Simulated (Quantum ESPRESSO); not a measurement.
# How biaxial strain moves the moments of CoTe

Wanted: the trend of the moments of CoTe with biaxial strain.

Method: PBE with U = 3.5 eV on Co d (ortho-atomic projectors); plane waves with GBRV 1.5 PBE potentials, no spin-orbit coupling, in Quantum ESPRESSO 7.5.

The database entry behind the starting cell differs from later determinations by our own check (0.1 to 0.3 % short, probably kX units), so it need not match the best structure at ambient conditions.

### Step 1. The structure

The structure is hexagonal, space group P6_3/mmc (No. 194). The conventional cell has a = 3.886 Å, b = 3.886 Å, c = 5.360 Å, α = 90.00°, β = 90.00°, γ = 120.00°. Co has 6 Te at 2.61 Å and 2 Co at 2.68 Å nearest. Nearest to Te lie 6 Co at 2.61 Å. Farther neighbours and most contacts between anions are not listed.

Coordinates:

```cif
data_structure
_symmetry_space_group_name_H-M 'P 1'
_symmetry_Int_Tables_number 1
_cell_length_a 3.8860
_cell_length_b 3.8860
_cell_length_c 5.3600
_cell_angle_alpha 90.000
_cell_angle_beta 90.000
_cell_angle_gamma 120.000
_cell_volume 70.10
loop_
_atom_site_label
_atom_site_type_symbol
_atom_site_fract_x
_atom_site_fract_y
_atom_site_fract_z
_atom_site_occupancy
Co1 Co 0.00000 0.00000 0.00000 1
Co2 Co 0.00000 0.00000 0.50000 1
Te3 Te 0.33333 0.66667 0.25000 1
Te4 Te 0.66667 0.33333 0.75000 1
```

The cell comes from the Crystallography Open Database.

### Step 2. Biaxial 0.96, ferro ++

Lengths in the Cartesian xy plane scale by the factor; z is kept. Atoms keep their fractional places. Seeded atoms are those given a starting moment.

Input file pw.in:

```
&CONTROL
  calculation = 'scf'
  prefix = 'pwscf'
  outdir = './tmp'
  pseudo_dir = './pseudo'
  disk_io = 'nowf'
  tprnfor = .true.
  tstress = .true.
/
&SYSTEM
  ibrav = 0
  celldm(1) = 8
  nat = 4
  ntyp = 2
  ecutwfc = 40
  ecutrho = 280
  nbnd = 35
  occupations = 'smearing'
  smearing = 'fd'
  degauss = 0.00367493
  nspin = 2
  starting_magnetization(1) = 0.1765
  starting_magnetization(2) = 0
/
&ELECTRONS
  conv_thr = 8d-09
  electron_maxstep = 150
  mixing_beta = 0.3
/
ATOMIC_SPECIES
Co     58.9332 co_pbe_v1.2.uspp.F.UPF
Te    127.6000 te_pbe_v1.uspp.F.UPF
CELL_PARAMETERS alat
   0.8812170864355    0.0000000000000    0.0000000000000
  -0.4406085432177    0.7631563831016    0.0000000000000
   0.0000000000000    0.0000000000000    1.2661165034993
ATOMIC_POSITIONS crystal
Co      0.0000000000    0.0000000000    0.0000000000
Co      0.0000000000    0.0000000000    0.5000000000
Te      0.3333333333    0.6666666667    0.2500000000
Te      0.6666666667    0.3333333333    0.7500000000
K_POINTS automatic
6 6 6 0 0 0
HUBBARD {ortho-atomic}
U Co-3d 3.5000
```

Command:

```bash
$ OMP_NUM_THREADS=1 mpirun -n 2 pw.x -nk 2 -in pw.in > pw.out
```

The log of the run:

```text
Program PWSCF v.7.5 starts

     Message from routine setup:
     using ibrav=0 with symmetry is DISCOURAGED, use correct ibrav instead

     K-points division:     npool     =       2
     Subspace diagonalization in iterative solution of the eigenvalue problem:

     bravais-lattice index     =            0
     lattice parameter (alat)  =       8.0000  a.u.
     unit-cell volume          =     435.9534 (a.u.)^3
     number of atoms/cell      =            4
     number of atomic types    =            2
     number of electrons       =        46.00
     number of Kohn-Sham states=           35
     kinetic-energy cutoff     =      40.0000  Ry
     charge density cutoff     =     280.0000  Ry
     scf convergence threshold =      8.0E-09
     mixing beta               =       0.3000
     number of iterations used =            8  plain     mixing
     Exchange-correlation= SLA  PW   PBE  PBE
                           (   1   4   3   4   0   0   0)
     Hubbard projectors: ortho-atomic
     Hubbard parameters of DFT+U (Dudarev formulation) in eV:
     U(Co-3d) =  3.5000

     Internal variables: lda_plus_u =T, lda_plus_u_kind = 0

     Internal variables: orbital_resolved =F, hub_pot_fix =F, apply_U = F

     celldm(1)=   8.000000  celldm(2)=   0.000000  celldm(3)=   0.000000
     celldm(4)=   0.000000  celldm(5)=   0.000000  celldm(6)=   0.000000

     crystal axes: (cart. coord. in units of alat)
               a(1) = (   0.881217   0.000000   0.000000 )
               a(2) = (  -0.440609   0.763156   0.000000 )
               a(3) = (   0.000000   0.000000   1.266117 )

     reciprocal axes: (cart. coord. in units 2 pi/alat)
               b(1) = (  1.134794  0.655174 -0.000000 )
               b(2) = (  0.000000  1.310347  0.000000 )
               b(3) = (  0.000000 -0.000000  0.789817 )

     PseudoPot. # 1 for Co read from file:
     co_pbe_v1.2.uspp.F.UPF
     Pseudo is Ultrasoft + core correction, Zval = 17.0

     PseudoPot. # 2 for Te read from file:
     te_pbe_v1.uspp.F.UPF
     Pseudo is Ultrasoft + core correction, Zval =  6.0

     atomic species   valence    mass     pseudopotential
     Co               17.00    58.93320     Co( 1.00)
     Te                6.00   127.60000     Te( 1.00)

     Starting magnetic structure
     atomic species   magnetization
     Co              0.176
     Te              0.000

     24 Sym. Ops., with inversion, found (12 have fractional translation)

   Cartesian axes

     site n.     atom                  positions (alat units)
         1        Co     tau(   1) = (   0.0000000   0.0000000   0.0000000  )
         2        Co     tau(   2) = (   0.0000000   0.0000000   0.6330583  )
         3        Te     tau(   3) = (  -0.0000000   0.5087709   0.3165291  )
         4        Te     tau(   4) = (   0.4406085   0.2543855   0.9495874  )

     number of k points=    28  Fermi-Dirac smearing, width (Ry)=  0.0037
                       cart. coord. in units 2pi/alat
        k(    1) = (   0.0000000   0.0000000   0.0000000), wk =   0.0046296
        k(    2) = (   0.0000000   0.0000000   0.1316361), wk =   0.0092593
        k(    3) = (   0.0000000   0.0000000   0.2632722), wk =   0.0092593
        k(    4) = (   0.0000000   0.0000000  -0.3949084), wk =   0.0046296
        k(    5) = (   0.0000000   0.2183912   0.0000000), wk =   0.0277778
        [... 23 further k-points ...]

     Dense  grid:    34475 G-vectors     FFT dimensions: (  40,  40,  54)

     Smooth grid:    14891 G-vectors     FFT dimensions: (  30,  30,  48)

     Check: negative core charge=   -0.000011
     Generating pointlists ...
     new r_m :   0.2472 (alat units)  1.9774 (a.u.) for type    1
     new r_m :   0.2472 (alat units)  1.9774 (a.u.) for type    2

     Initial potential from superposition of free atoms

     starting charge      43.9996, renormalised to      46.0000

     STARTING HUBBARD OCCUPATIONS:

     =================== HUBBARD OCCUPATIONS ===================
     ------------------------ ATOM    1 ------------------------
     Tr[ns(  1)] (up, down, total) =   5.00000  2.00000  7.00000
     Atomic magnetic moment for atom   1 =   3.00000
     [... lines left out ...]
     ------------------------ ATOM    2 ------------------------
     Tr[ns(  2)] (up, down, total) =   5.00000  2.00000  7.00000
     Atomic magnetic moment for atom   2 =   3.00000
     [... lines left out ...]
     Number of occupied Hubbard levels =   14.0000

     Atomic wfc used for Hubbard projectors are orthogonalized

     Starting wfcs are   34 randomized atomic wfcs +    1 random wfcs

     Self-consistent Calculation

     iteration #  1     ecut=    40.00 Ry     beta= 0.30
     Davidson diagonalization with overlap
     ethr =  1.00E-02,  avg # of iterations =  5.4

     =================== HUBBARD OCCUPATIONS ===================
     ------------------------ ATOM    1 ------------------------
     Tr[ns(  1)] (up, down, total) =   4.10114  1.04251  5.14365
     Atomic magnetic moment for atom   1 =   3.05862
     [... lines left out ...]
     ------------------------ ATOM    2 ------------------------
     Tr[ns(  2)] (up, down, total) =   4.10114  1.04251  5.14365
     Atomic magnetic moment for atom   2 =   3.05862
     [... lines left out ...]
     Number of occupied Hubbard levels =   10.2873

     total energy              =    -643.80886172 Ry
     estimated scf accuracy    <      17.12150469 Ry

     total magnetization       =     5.99 Bohr mag/cell
     absolute magnetization    =     6.27 Bohr mag/cell

     iteration #  2     ecut=    40.00 Ry     beta= 0.30
     Davidson diagonalization with overlap
     ethr =  1.00E-02,  avg # of iterations =  3.2

     total energy              =    -647.94657327 Ry
     estimated scf accuracy    <      17.29792728 Ry

     total magnetization       =     0.60 Bohr mag/cell
     absolute magnetization    =     0.64 Bohr mag/cell

     [... further iterations left out ...]

     iteration # 16     ecut=    40.00 Ry     beta= 0.30
     Davidson diagonalization with overlap
     ethr =  5.71E-10,  avg # of iterations =  1.4

     total energy              =    -649.61731245 Ry
     estimated scf accuracy    <       0.00000005 Ry

     total magnetization       =     2.18 Bohr mag/cell
     absolute magnetization    =     2.97 Bohr mag/cell

     iteration # 17     ecut=    40.00 Ry     beta= 0.30
     Davidson diagonalization with overlap
     ethr =  1.05E-10,  avg # of iterations =  2.1

     Magnetic moment per site  (integrated on atomic sphere of radius R)
     atom   1 (R=0.247)  charge= 15.8729  magn=  1.2751
     atom   2 (R=0.247)  charge= 15.8729  magn=  1.2751
     atom   3 (R=0.247)  charge=  2.7852  magn= -0.1026
     atom   4 (R=0.247)  charge=  2.7852  magn= -0.1026

     End of self-consistent calculation

     =================== HUBBARD OCCUPATIONS ===================
     ------------------------ ATOM    1 ------------------------
     Tr[ns(  1)] (up, down, total) =   4.61973  3.33308  7.95280
     Atomic magnetic moment for atom   1 =   1.28665
     [... lines left out ...]
     ------------------------ ATOM    2 ------------------------
     Tr[ns(  2)] (up, down, total) =   4.61973  3.33308  7.95280
     Atomic magnetic moment for atom   2 =   1.28665
     [... lines left out ...]
     Number of occupied Hubbard levels =   15.9056

     [... lines left out ...]
     the Fermi energy is    14.4828 ev

!    total energy              =    -649.61731249 Ry
     estimated scf accuracy    <          1.4E-09 Ry
     smearing contrib. (-TS)   =      -0.00070303 Ry
     internal energy E=F+TS    =    -649.61660946 Ry

     The total energy is F=E-TS. E is the sum of the following terms:
     one-electron contribution =    -461.49644190 Ry
     hartree contribution      =     257.61741101 Ry
     xc contribution           =     -95.09602627 Ry
     ewald contribution        =    -350.87307889 Ry
     Hubbard energy            =       0.23152659 Ry

     total magnetization       =     2.18 Bohr mag/cell
     absolute magnetization    =     2.97 Bohr mag/cell

     convergence has been achieved in  17 iterations

     Forces acting on atoms (cartesian axes, Ry/au):

     atom    1 type  1   force =    -0.00000000   -0.00000000    0.00000000
     atom    2 type  1   force =     0.00000000    0.00000000    0.00000000
     atom    3 type  2   force =     0.00000000   -0.00000000    0.00000000
     atom    4 type  2   force =    -0.00000000    0.00000000   -0.00000000

     Total force =     0.000000     Total SCF correction =     0.000000

     Computing stress (Cartesian axis) and pressure

          total   stress  (Ry/bohr**3)                   (kbar)     P=      279.05
   0.00211463  -0.00000000   0.00000000          311.07       -0.00        0.00
  -0.00000000   0.00211463   0.00000000           -0.00      311.07        0.00
   0.00000000   0.00000000   0.00146155            0.00        0.00      215.00

=------------------------------------------------------------------------------=
   JOB DONE.
=------------------------------------------------------------------------------=
```

Elapsed: 68 s, on 2 MPI ranks of Intel Xeon at 2.70GHz, shared host; peak memory 0.3 GiB; 2.2 min of CPU time.

Spin moment in the atom's sphere by atom:

```
atom  spin moment in the atom's sphere (μB)
 Co1                                   1.28
 Co2                                   1.28
 Te3                                  -0.10
 Te4                                  -0.10
```

This step gave:

* smearing term TS: 0.009565 eV
* pressure: 27.90 GPa
* magnetization: 2.182 μB
* absolute magnetization: 2.967 μB
* final state: ferromagnetic

### Step 3. Biaxial 0.96, antiferro +-

pw.in: that of step 2 with these lines changed.

```diff
@@ -13,6 +13,6 @@
   nat = 4
-  ntyp = 2
+  ntyp = 3
   ecutwfc = 40
   ecutrho = 280
-  nbnd = 35
+  nbnd = 32
   occupations = 'smearing'
@@ -22,3 +22,4 @@
   starting_magnetization(1) = 0.1765
-  starting_magnetization(2) = 0
+  starting_magnetization(2) = -0.1765
+  starting_magnetization(3) = 0
 /
@@ -30,3 +31,4 @@
 ATOMIC_SPECIES
-Co     58.9332 co_pbe_v1.2.uspp.F.UPF
+Co1    58.9332 co_pbe_v1.2.uspp.F.UPF
+Co2    58.9332 co_pbe_v1.2.uspp.F.UPF
 Te    127.6000 te_pbe_v1.uspp.F.UPF
@@ -37,4 +39,4 @@
 ATOMIC_POSITIONS crystal
-Co      0.0000000000    0.0000000000    0.0000000000
-Co      0.0000000000    0.0000000000    0.5000000000
+Co1     0.0000000000    0.0000000000    0.0000000000
+Co2     0.0000000000    0.0000000000    0.5000000000
 Te      0.3333333333    0.6666666667    0.2500000000
@@ -44,2 +46,3 @@
 HUBBARD {ortho-atomic}
-U Co-3d 3.5000
+U Co1-3d 3.5000
+U Co2-3d 3.5000
```

The log of the run:

```text
     [... lines left out ...]
Program PWSCF v.7.5 starts
     [... lines left out ...]
     number of atoms/cell      =            4
     [... lines left out ...]
     number of electrons       =        46.00
     number of Kohn-Sham states=           32
     kinetic-energy cutoff     =      40.0000  Ry
     charge density cutoff     =     280.0000  Ry
     scf convergence threshold =      8.0E-09
     [... lines left out ...]
     12 Sym. Ops., with inversion, found
     [... lines left out ...]
     number of k points=    34  Fermi-Dirac smearing, width (Ry)=  0.0037
     [... lines left out ...]
     iteration # 28     ecut=    40.00 Ry     beta= 0.30
     [... lines left out ...]
     Magnetic moment per site  (integrated on atomic sphere of radius R)
     atom   1 (R=0.247)  charge= 15.8983  magn=  1.0439
     atom   2 (R=0.247)  charge= 15.8983  magn= -1.0442
     atom   3 (R=0.247)  charge=  2.7616  magn= -0.0000
     atom   4 (R=0.247)  charge=  2.7616  magn= -0.0000
     [... lines left out ...]
     Tr[ns(  1)] (up, down, total) =   4.53550  3.48610  8.02160
     [... lines left out ...]
     Tr[ns(  2)] (up, down, total) =   3.48599  4.53561  8.02160
     [... lines left out ...]
     the Fermi energy is    14.3462 ev
!    total energy              =    -649.59559268 Ry
     estimated scf accuracy    <          3.5E-09 Ry
     smearing contrib. (-TS)   =      -0.00210090 Ry
     [... lines left out ...]
     total magnetization       =    -0.00 Bohr mag/cell
     absolute magnetization    =     2.41 Bohr mag/cell
     convergence has been achieved in  28 iterations
     [... lines left out ...]
     Total force =     0.000007     Total SCF correction =     0.000017
     [... lines left out ...]
          total   stress  (Ry/bohr**3)                   (kbar)     P=      223.06
     [... lines left out ...]
```

Elapsed: 1.8 min, on 2 MPI ranks; peak memory 0.39 GiB; 3.5 min of CPU time.

Spin moment in the atom's sphere by atom:

```
atom  spin moment in the atom's sphere (μB)
 Co1                                   1.04
 Co2                                  -1.04
 Te3                                   0.00
 Te4                                   0.00
```

Numbers from this step:

* smearing term TS: 0.02858 eV
* pressure: 22.31 GPa
* magnetization: 0 μB
* absolute magnetization: 2.41 μB
* final state: antiferromagnetic

### Step 4. Biaxial 0.96, no spin polarisation

Input file pw.in:

```
&CONTROL
  calculation = 'scf'
  prefix = 'pwscf'
  outdir = './tmp'
  pseudo_dir = './pseudo'
  disk_io = 'nowf'
  tprnfor = .true.
  tstress = .true.
/
&SYSTEM
  ibrav = 0
  celldm(1) = 8
  nat = 4
  ntyp = 2
  ecutwfc = 40
  ecutrho = 280
  nbnd = 32
  occupations = 'smearing'
  smearing = 'fd'
  degauss = 0.00367493
/
&ELECTRONS
  conv_thr = 8d-09
  electron_maxstep = 150
  mixing_beta = 0.3
/
ATOMIC_SPECIES
Co     58.9332 co_pbe_v1.2.uspp.F.UPF
Te    127.6000 te_pbe_v1.uspp.F.UPF
CELL_PARAMETERS alat
   0.8812170864355    0.0000000000000    0.0000000000000
  -0.4406085432177    0.7631563831016    0.0000000000000
   0.0000000000000    0.0000000000000    1.2661165034993
ATOMIC_POSITIONS crystal
Co      0.0000000000    0.0000000000    0.0000000000
Co      0.0000000000    0.0000000000    0.5000000000
Te      0.3333333333    0.6666666667    0.2500000000
Te      0.6666666667    0.3333333333    0.7500000000
K_POINTS automatic
6 6 6 0 0 0
HUBBARD {ortho-atomic}
U Co-3d 3.5000
```

The log of the run:

```text
     [... lines left out ...]
Program PWSCF v.7.5 starts
     [... lines left out ...]
     number of atoms/cell      =            4
     [... lines left out ...]
     number of electrons       =        46.00
     number of Kohn-Sham states=           32
     kinetic-energy cutoff     =      40.0000  Ry
     charge density cutoff     =     280.0000  Ry
     scf convergence threshold =      8.0E-09
     [... lines left out ...]
     24 Sym. Ops., with inversion, found (12 have fractional translation)
     [... lines left out ...]
     number of k points=    28  Fermi-Dirac smearing, width (Ry)=  0.0037
     [... lines left out ...]
     iteration # 18     ecut=    40.00 Ry     beta= 0.30
     [... lines left out ...]
     Tr[ns(  1)] =   8.10846
     [... lines left out ...]
     Tr[ns(  2)] =   8.10846
     [... lines left out ...]
     the Fermi energy is    14.4317 ev
!    total energy              =    -649.58637243 Ry
     estimated scf accuracy    <          3.6E-09 Ry
     smearing contrib. (-TS)   =      -0.00106911 Ry
     [... lines left out ...]
     convergence has been achieved in  18 iterations
     [... lines left out ...]
     Total force =     0.000000     Total SCF correction =     0.000000
     [... lines left out ...]
          total   stress  (Ry/bohr**3)                   (kbar)     P=      149.90
     [... lines left out ...]
```

Wall time 42 s (2 MPI ranks); peak memory 0.28 GiB; 82 s of CPU time.

Read from the output:

```
smearing term TS : 0.01455 eV
pressure         : 14.99 GPa
final state      : non-magnetic (no spin polarisation)
```

(Continued in part 2 of 2.)

[Logs and program files are shortened in this print: banners, set-up blocks, solver, clock and traceback lines can be left out without a mark of their own.]

[Logs are printed without paths, hosts, clocks, repeated set-up lines and the standing remarks that a program may print on its own settings, such as how far it seeks lower states.]

[Hosts, paths, dates, database ids (printed as entryN), source tags and the programs' standing remarks are cut or masked in the printed files.]

[Where a cell is said to come from a database of computed structures, the database is the Materials Project.]
